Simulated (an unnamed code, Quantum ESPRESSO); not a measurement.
## KCl (Sylvite): heat capacity C_V against temperature, fitted and tested on a withheld row

System: KCl (Sylvite), 1 K and 1 Cl in the cell, space group Fm-3m. Cell as run: a = 4.511, b = 4.511, c = 4.511 Å, angles 60.0, 60.0, 60.0°, 2 atoms.

Method: DFT PBE, scalar-relativistic, plane waves, PseudoDojo norm-conserving pseudopotentials (Quantum ESPRESSO 7.5). Settings shared by all rows: cutoff 74 Ry, 6×6×6 k-mesh, fixed occupations, 2×2×2 q-mesh, acoustic sum rule “simple”, DOS mesh 12×12×12. These are harmonic frequencies at zero temperature: anharmonic shifts and linewidths and thermal expansion are left out. The cutoff lies under the value recommended for these files.

Harmonic thermodynamic functions per atom, summed over the density of states scaled to three modes an atom; melting is ignored.

Results; the value marked ? is withheld:

```csv
temperature (K),heat capacity C_V (J/mol-atom/K)
0,0.00
50,12.29
100,20.37
200,23.66
300,24.36
400,24.61
500,?
600,24.80
700,24.84
800,24.86
900,24.88
1000,24.89
```

Q: Fit the rows given and predict the heat capacity C_V at temperature = 500 K.

**Law.** At high temperature the harmonic heat capacity approaches 3R as C_V = 3R (1 − Θ²/20T² + b/T⁴), a parabola in 1/T², with Θ the second-moment Debye temperature. Only rows above 0.85 × 3R are used. In symbols, C_V = c0 + c1 w + c2 w², w = 10⁴/T², with heat capacity C_V in J/mol-atom/K.

**Fit.** Least squares on 8 rows gives c0 = 24.9462, c1 = -5.3944 and c2 = 0.99899.

```csv
temperature (K),w,computed,fit,computed − fit
200,0.25,23.66,23.660,0.000
300,0.11111,24.36,24.359,0.001
400,0.0625,24.61,24.613,-0.003
600,0.027778,24.80,24.797,0.003
700,0.020408,24.84,24.837,0.003
800,0.015625,24.86,24.862,-0.002
900,0.012346,24.88,24.880,0.000
1000,0.01,24.89,24.892,-0.002
```

The intercept, 24.95, stands against 3R = 24.94 J/(mol K). From the linear term, Θ = √(−20 × 10⁴ c1 / c0) = 208 K.

**Prediction.** At temperature = 500 K, w = 0.04, so the law predicts 24.732 J/mol-atom/K. The computed value is 24.73 J/mol-atom/K, within one unit of its last digit of the prediction. The row lies between fitted rows, so this is an interpolation. The miss is of the size of the rounding of the printed values.

Wall times in the study that this comes from, which may hold more runs than are used here (PBE, KCl, 2 atoms, k-mesh 6×6×6, cutoff 74 Ry), on shared hosts:

| program | run | q-mesh | hardware | wall time |
| --- | --- | --- | --- | --- |
| Quantum ESPRESSO's pw.x | SCF | – | 2 MPI ranks of Intel Xeon Platinum 8488C (Sapphire Rapids) | 8.2 s |
| Quantum ESPRESSO's ph.x | phonons by linear response | 2×2×2 | 2 MPI ranks of Intel Xeon Platinum 8488C (Sapphire Rapids) | 6.9 min |
| Quantum ESPRESSO's matdyn.x | phonon density of states | 2×2×2 | 1 thread of Intel Xeon Platinum 8488C (Sapphire Rapids) | 3.7 s |

Each time is that of one step. Some steps read the files of earlier runs, which need not all be listed here.

[Host names and launcher messages were left out of these logs when they were recorded.]

[Logs are printed without paths, hosts, clocks, repeated set-up lines and the standing remarks that a program may print on its own settings, such as how far it seeks lower states.]

[Hosts, paths, dates, database ids (printed as entryN), source tags and the programs' standing remarks are cut or masked in the printed files.]
